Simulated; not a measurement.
# TaC (Fm-3m): modes against biaxial strain in the (111) plane

Aim: how do the optical modes of TaC (Fm-3m) shift and split under this strain?

Main program and level: unnamed code; DFT LDA, scalar-relativistic, plane waves, PAW; PAW set soft_1.

This is a report of a sequence of runs, with most program output left out.

The database entry behind the starting cell differs from later determinations by our own check (0.1 to 0.3 % short, probably kX units), so it need not match the best structure at ambient conditions.

**1. The starting structure**

Symmetry: Fm-3m, No. 225, cubic system. Conventional cell: a = 4.446 Å, b = 4.446 Å, c = 4.446 Å, α = 90.00°, β = 90.00°, γ = 90.00°. Nearest to C lie 6 Ta at 2.22 Å. Nearest to Ta lie 6 C at 2.22 Å. Farther neighbours are not listed.

**2. Bringing the structure to rest**

Harmonic phonons are second derivatives at a point where the forces vanish, and they are wanted at zero stress, so atoms and cell are relaxed first.

input.yaml

```yaml
crystal:
  lattice:
    - [0.0, 2.223, 2.223]
    - [2.223, 0.0, 2.223]
    - [2.223, 2.223, 0.0]
  atoms:
    - { symbol: C, position: [0.5, 0.5, 0.5] }
    - { symbol: Ta, position: [0.0, 0.0, 0.0] }
kpoints:
  mp_grid: { grid: [16, 16, 16] }
hamiltonian:
  xc: lda
  pseudopotentials: { kind: paw, paw: { folder: soft_1 }, xc_functional: pbe }
scf:
  occupations: { method: gaussian, width: 0.1 }
output:
  forces: true
  stress: true
  eigenvalues: true
relax:
  adjacent_minimum: "off"
  f_tol: 0.005
  max_steps: 80
  cell: { stress_tol: 0.05 }
```

Started as:

```console
$ dft run input.yaml --threads 4 --pin off --max-ram 10240MiB --backend cpu --events-out ev --progress --plain --runs-dir out
```

Run time: 5.1 s. Hardware: 4 threads of Intel Xeon at 2.70GHz, shared host; peak memory 0.38 GiB.

The steps of the relaxation:

```csv
step,energy less that of the first step (eV),largest force component (eV/Å),pressure (GPa),volume (Å³)
1,0.0000,0.0000,-7.48,21.97
2,-0.0081,0.0000,4.79,21.22
3,-0.0118,0.0000,-0.16,21.51
4,-0.0118,0.0000,0.00,21.50
5*,-0.0113,0.0000,-0.04,21.50
```

Relaxation steps marked * repeat the geometry before them on a plane-wave basis chosen anew for their cell, so energy and pressure can jump there.

The run keeps the 48 symmetry operations that it works with, so distortions that break them were not tested.

```csv
"conventional cell, symmetrised",before,after,change
a (Å),4.446,4.414,-0.7 %
b (Å),4.446,4.414,-0.7 %
c (Å),4.446,4.414,-0.7 %
volume (Å³/atom),10.99,10.75,-2.1 %
```

Final coordinates:

```xyz
2
Lattice="0.0000 2.2070 2.2070 2.2070 0.0000 2.2070 2.2070 2.2070 0.0000" Properties=species:S:1:pos:R:3 pbc="T T T"
C     2.2070    2.2070    2.2070
Ta    0.0000    0.0000    0.0000
```

Numbers from this step:

```
pressure          : -0.03803 GPa
volume per atom   : 10.75 Å³
gap on the k-mesh : 0 eV
```

In this step the volume went from 10.99 to 10.75 Å³/atom.

**3. Tight relaxation**

Phonons need small forces and stress, so the relaxation is finished with tight tolerances on 16×16×16 k points.

input.yaml, the sections that differ from step 2:

```yaml
crystal:
  lattice:
    - [0.0, 2.2070045029, 2.2070045029]
    - [2.2070045029, 0.0, 2.2070045029]
    - [2.2070045029, 2.2070045029, 0.0]
  atoms:
    - { symbol: C, position: [0.5, 0.5, 0.5] }
    - { symbol: Ta, position: [0.0, 0.0, 0.0] }
scf:
  occupations: { method: methfessel_paxton, width: 0.2 }
relax:
  adjacent_minimum: "off"
  f_tol: 0.001
  max_steps: 60
  cell: { stress_tol: 0.01 }
# kpoints, hamiltonian, output: as in step 2
```

It took 3.5 s on 4 threads; peak memory 0.38 GiB; 11 s of CPU time.

Little changed from the start: no atom moved by 0.005 Å and no cell edge by 0.1 %.

This step gave:

```yaml
pressure: 1.19e-4 GPa
```

The forces vanish by symmetry and the pressure is 0.000 GPa, within the tolerances set. The cell now holds 10.75 Å³/atom.

**4. Zone-centre response at rest**

The force constants come from the linear response of the density to a displacement.

The modes at rest are the reference of the series.

input.yaml, the sections that differ from step 3:

```yaml
crystal:
  lattice:
    - [0.0, 2.2068843781, 2.2068843781]
    - [2.2068843781, 0.0, 2.2068843781]
    - [2.2068843781, 2.2068843781, 0.0]
  atoms:
    - { symbol: C, position: [0.5, 0.5, 0.5] }
    - { symbol: Ta, position: [0.0, 0.0, 0.0] }
output:
  eigenvalues: true
phonons:
  method: dfpt
# kpoints, hamiltonian, scf: as in step 3
# relax: removed
```

Elapsed: 10 s, on 4 threads; peak memory 0.62 GiB; 33 s of CPU time.

Numbers from this step:

```
sum-rule residual before enforcement                    : 1.34e-4 eV/Å²
point group                                             : m-3m
highest optical mode at the zone centre (no LO-TO term) : 574.3 cm⁻¹
lowest optical zone-centre mode                         : 574.3 cm⁻¹
```

Patterns of degenerate modes are one choice out of their space. The modes at Γ (shares of kinetic energy by element, %):

```csv
mode,frequency (cm⁻¹),symmetry,C %,Ta %
1,0.0,acoustic,6,94
2,0.0,acoustic,6,94
3,0.0,acoustic,6,94
4,574.3,T1u,94,6
5,574.3,T1u,94,6
6,574.3,T1u,94,6
```

Displacements in mode 6 (574.3 cm⁻¹), the largest set to 1:
```
C1   0.00 -0.05  1.00
Ta2  0.00  0.00 -0.07
```

Before it was imposed, the acoustic sum rule was missed by 1.3e-4 eV/Å². Small misses are needed for a sound result but don't prove that mesh and cutoff are converged. The lowest optical mode is real, 574 cm⁻¹.

**5. Relaxation of a member: biaxial strain of +4 % in the (111) plane**

The cell takes a biaxial strain of +4 % in the (111) plane. The strained lengths are held, while the rest of the cell and the atoms relax.

input.yaml, the sections that differ from step 4:

```yaml
crystal:
  lattice:
    - [-0.0900600058, 2.2050997474, 2.2050997474]
    - [2.2050997474, -0.0900600058, 2.2050997474]
    - [2.2050997474, 2.2050997474, -0.0900600058]
  atoms:
    - { symbol: C, position: [0.5, 0.5, 0.5] }
    - { symbol: Ta, position: [0.0, 0.0, 0.0] }
  conventional_axes: [[-1, 1, 0], [0, -1, 1], [1, 1, 1]]
output:
  forces: true
  stress: true
  eigenvalues: true
relax:
  adjacent_minimum: "off"
  f_tol: 0.001
  max_steps: 60
  cell: { stress_tol: 0.01, fix: [a, b, gamma] }
# kpoints, hamiltonian, scf: as in step 4
# phonons: removed
```

Elapsed: 14 s, on 4 threads; peak memory 0.47 GiB; 49 s of CPU time.

The steps of the relaxation:

```csv
step,energy less that of the first step (eV),largest force component (eV/Å),pressure (GPa),volume (Å³)
1,0.0000,0.0000,-17.97,22.76
2,0.0001,0.0000,-13.28,22.40
3,-0.0022,0.0000,-15.84,22.59
4,-0.0022,0.0000,-15.81,22.59
5*,-0.0020,0.0000,-15.82,22.59
6,-0.0020,0.0000,-15.81,22.59
7*,-0.0020,0.0000,-15.81,22.59
```

Relaxation steps marked * repeat the geometry before them on a plane-wave basis chosen anew for their cell, so energy and pressure can jump there. Relaxation step 2 was tried and not accepted.

The run keeps the 12 symmetry operations that it works with, so distortions that break them were not tested.

```csv
"conventional cell, symmetrised",before,after,change
a (Å),3.246,3.246,+0.0 %
b (Å),3.246,3.246,+0.0 %
c (Å),7.483,7.427,-0.7 %
volume (Å³/atom),11.38,11.29,-0.7 %
```

The relaxed structure:

```xyz
2
Lattice="-0.1007 2.1945 2.1945 2.1945 -0.1007 2.1945 2.1945 2.1945 -0.1007" Properties=species:S:1:pos:R:3 pbc="T T T"
C     2.1441    2.1441    2.1441
Ta    0.0000    0.0000    0.0000
```

Numbers from this step:

| Quantity | Value |
| --- | --- |
| pressure | -15.81 GPa |
| volume per atom | 11.29 Å³ |

The forces vanish by symmetry.

Between step 3 and this run (relaxing cell and atoms and strain 4 %) the value for the pressure moves from 1.2e-4 GPa to -15.8 GPa.

**6. Modes of this member: biaxial strain of +4 % in the (111) plane**

The zone-centre modes follow for biaxial strain of +4 % in the (111) plane.

input.yaml, the sections that differ from step 5:

```yaml
crystal:
  lattice:
    - [-0.1007051182, 2.194454635, 2.194454635]
    - [2.194454635, -0.1007051182, 2.194454635]
    - [2.194454635, 2.194454635, -0.1007051182]
  atoms:
    - { symbol: C, position: [0.5, 0.5, 0.5] }
    - { symbol: Ta, position: [0.0, 0.0, 0.0] }
output:
  eigenvalues: true
phonons:
  method: dfpt
# kpoints, hamiltonian, scf: as in step 5
# relax: removed
```

Run time: 24 s. Hardware: 4 threads; peak memory 1.3 GiB; 82 s of CPU time.

This step gave:

```yaml
sum_rule_residual_before_enforcement: 3.11e-5 eV/Å²
point_group: -3m
highest_optical_mode_at_the_zone_centre_no_lo_to_term: 527.6 cm⁻¹
lowest_optical_zone_centre_mode: 506.7 cm⁻¹
```

Patterns of degenerate modes are one choice out of their space. The modes at Γ (shares of kinetic energy by element, %):

```csv
mode,frequency (cm⁻¹),symmetry,C %,Ta %
1,0.0,acoustic,6,94
2,0.0,acoustic,6,94
3,0.0,acoustic,6,94
4,506.7,Eu,94,6
5,506.7,Eu,94,6
6,527.6,A2u,94,6
```

The lowest optical mode is real, 507 cm⁻¹, and the highest lies at 527.6 cm⁻¹.

**7. Relaxation of a member: biaxial strain of -4 % in the (111) plane**

The cell takes a biaxial strain of -4 % in the (111) plane. The strained lengths are held, while the rest of the cell and the atoms relax.

input.yaml, the sections that differ from step 6:

```yaml
crystal:
  lattice:
    - [0.0920917107, 2.2107007136, 2.2107007136]
    - [2.2107007136, 0.0920917107, 2.2107007136]
    - [2.2107007136, 2.2107007136, 0.0920917107]
  atoms:
    - { symbol: C, position: [0.5, 0.5, 0.5] }
    - { symbol: Ta, position: [0.0, 0.0, 0.0] }
  conventional_axes: [[-1, 1, 0], [0, -1, 1], [1, 1, 1]]
output:
  forces: true
  stress: true
  eigenvalues: true
relax:
  adjacent_minimum: "off"
  f_tol: 0.001
  max_steps: 60
  cell: { stress_tol: 0.01, fix: [a, b, gamma] }
# kpoints, hamiltonian, scf: as in step 6
# phonons: removed
```

The job ended after 13 s (4 threads; peak memory 0.47 GiB; 44 s of CPU time).

Relaxation path:

```csv
step,energy less that of the first step (eV),largest force component (eV/Å),pressure (GPa),volume (Å³)
1,0.0000,0.0000,24.41,20.26
2,-0.0017,0.0000,18.65,20.53
3,-0.0028,0.0000,20.64,20.43
4,-0.0028,0.0000,20.68,20.43
5*,-0.0031,0.0000,20.70,20.43
6,-0.0031,0.0000,20.68,20.43
7*,-0.0031,0.0000,20.68,20.43
```

Relaxation steps marked * repeat the geometry before them on a plane-wave basis chosen anew for their cell, so energy and pressure can jump there.

Forces are held to the 12 operations that the run works with; a distortion that breaks them can't arise in this run.

```csv
"conventional cell, symmetrised",before,after,change
a (Å),2.996,2.996,-0.0 %
b (Å),2.996,2.996,-0.0 %
c (Å),7.818,7.884,+0.9 %
volume (Å³/atom),10.13,10.22,+0.9 %
```

Final coordinates:

```
C Ta
1.0
     0.10489    2.22350    2.22350
     2.22350    0.10489    2.22350
     2.22350    2.22350    0.10489
C Ta
1 1
Direct
  0.50000 0.50000 0.50000
  0.00000 0.00000 0.00000
```

Numbers from this step:

```
pressure        : 20.68 GPa
volume per atom : 10.22 Å³
```

The forces vanish by symmetry.

Between step 5 and this run (strain -4 %) the value for the pressure moves from -15.8 GPa to 20.7 GPa.

**8. Zone-centre modes of the member: biaxial strain of -4 % in the (111) plane**

The zone-centre modes follow for biaxial strain of -4 % in the (111) plane.

input.yaml, the sections that differ from step 7:

```yaml
crystal:
  lattice:
    - [0.1048946052, 2.2235036081, 2.2235036081]
    - [2.2235036081, 0.1048946052, 2.2235036081]
    - [2.2235036081, 2.2235036081, 0.1048946052]
  atoms:
    - { symbol: C, position: [0.5, 0.5, 0.5] }
    - { symbol: Ta, position: [0.0, 0.0, 0.0] }
output:
  eigenvalues: true
phonons:
  method: dfpt
# kpoints, hamiltonian, scf: as in step 7
# relax: removed
```

Elapsed: 24 s, on 4 threads; peak memory 1.2 GiB; 82 s of CPU time.

Numbers from this step:

```
sum-rule residual before enforcement                    : 4.91e-5 eV/Å²
highest optical mode at the zone centre (no LO-TO term) : 627.3 cm⁻¹
lowest optical zone-centre mode                         : 618.0 cm⁻¹
```

Patterns of degenerate modes are one choice out of their space. Modes at Γ, with each element's share of the kinetic energy:

```csv
mode,frequency (cm⁻¹),symmetry,C %,Ta %
1,0.0,acoustic,6,94
2,0.0,acoustic,6,94
3,0.0,acoustic,6,94
4,618.0,A2u,94,6
5,627.3,Eu,94,6
6,627.3,Eu,94,6
```

The lowest optical mode is real, 618 cm⁻¹, and the highest lies at 627.3 cm⁻¹.

**9. All members side by side**

The members are set side by side, also those not shown above.

Stress is positive in compression; energies are extrapolated to zero smearing, and E0 is that at rest; the edges not held and the atoms are relaxed in each cell; all runs use 16×16×16 k points and Methfessel-Paxton smearing of 0.2 eV. State of the crystal along the series:

```csv
strain (%),in-plane stress (GPa),free strain along [111] (%),E - E0 (meV/atom)
-4,31.02,3.13,80.89
-3,22.85,2.259,44.97
-2,14.91,1.456,19.69
-1,7.239,0.7124,4.825
0,1.19e-4,0,0
1,-6.703,-0.7065,4.557
2,-12.9,-1.409,17.86
3,-18.55,-2.121,39.27
4,-23.71,-2.845,68.08
```

Optical modes are counted from below at rest and tracked from member to member by their patterns, and modes that stay within 0.3 cm⁻¹ of each other stand once; labels, where given, are those at rest; the edges not held and the atoms are relaxed in each cell; all runs use 16×16×16 k points and Methfessel-Paxton smearing of 0.2 eV. Optical modes along the series:

```csv
strain (%),"optical mode 1 T1u, doublet (cm⁻¹)","optical mode 2 T1u, singlet (cm⁻¹)"
-4,627.3,618
-3,616.6,606.8
-2,603.9,596
-1,589.7,585.3
0,574.3,574.3
1,558.1,562.8
2,541.3,551.1
3,524.1,539.4
4,506.7,527.6
```

Value and slope at zero strain of a cubic (a lower polynomial where under five rows exist) through the rows within 2 % of rest. Slopes at rest:

```csv
mode,frequency (cm⁻¹),shift per percent of strain (cm⁻¹),shift per GPa of compressive stress (cm⁻¹)
"optical mode 1 T1u, doublet",574.3,-15.81,2.27
"optical mode 2 T1u, singlet",574.3,-11.24,1.61
```

**10. Results**

```json
{"members": "9", "highest optical mode at the zone centre (no LO-TO term), at rest": "574.3 cm⁻¹", "biaxial modulus in the (111) plane": "698 GPa", "optical mode 1 T1u, doublet, shift per percent": "-15.81 cm⁻¹", "optical mode 2 T1u, singlet, shift per percent": "-11.24 cm⁻¹"}
```

In words: The stress changes by 6.98 GPa for each percent, a biaxial modulus of 698 GPa in the (111) plane. For each percent the free edge responds with -0.71 %. The strain lowers the symmetry: the level at 574.3 cm⁻¹ splits, into 627.3 and 618.0 cm⁻¹ at -4 %. The fastest shift in the table of slopes is -15.8 cm⁻¹ for each percent (optical mode 1 T1u, doublet), or 2.3 cm⁻¹ for each GPa of compressive stress. For small strain, the measured shift of a line that Raman or infrared light can see, divided by its slope, estimates the stress, if the state of stress is of this kind. These are harmonic frequencies at zero temperature: anharmonic shifts, linewidths and thermal expansion are left out. Spin-orbit coupling is left out, which can matter for the heavy elements here. With no gap, or one that is small against the smearing, the frequencies hang on the k mesh and the smearing, most of all near Kohn anomalies. The runs are without spin polarisation, although the cell has an odd electron count. The PAW files were made for PBE; the program adapts parts of them to the functional of the run, but their partial waves stay those of PBE, an approximation that was not tested in this session. Only the zone centre was solved, so an instability at another wavevector cannot show here.

[Logs are printed without paths, hosts, clocks, repeated set-up lines and the standing remarks that a program may print on its own settings, such as how far it seeks lower states.]

[Hosts, paths, dates, database ids (printed as entryN), source tags and the programs' standing remarks are cut or masked in the printed files.]
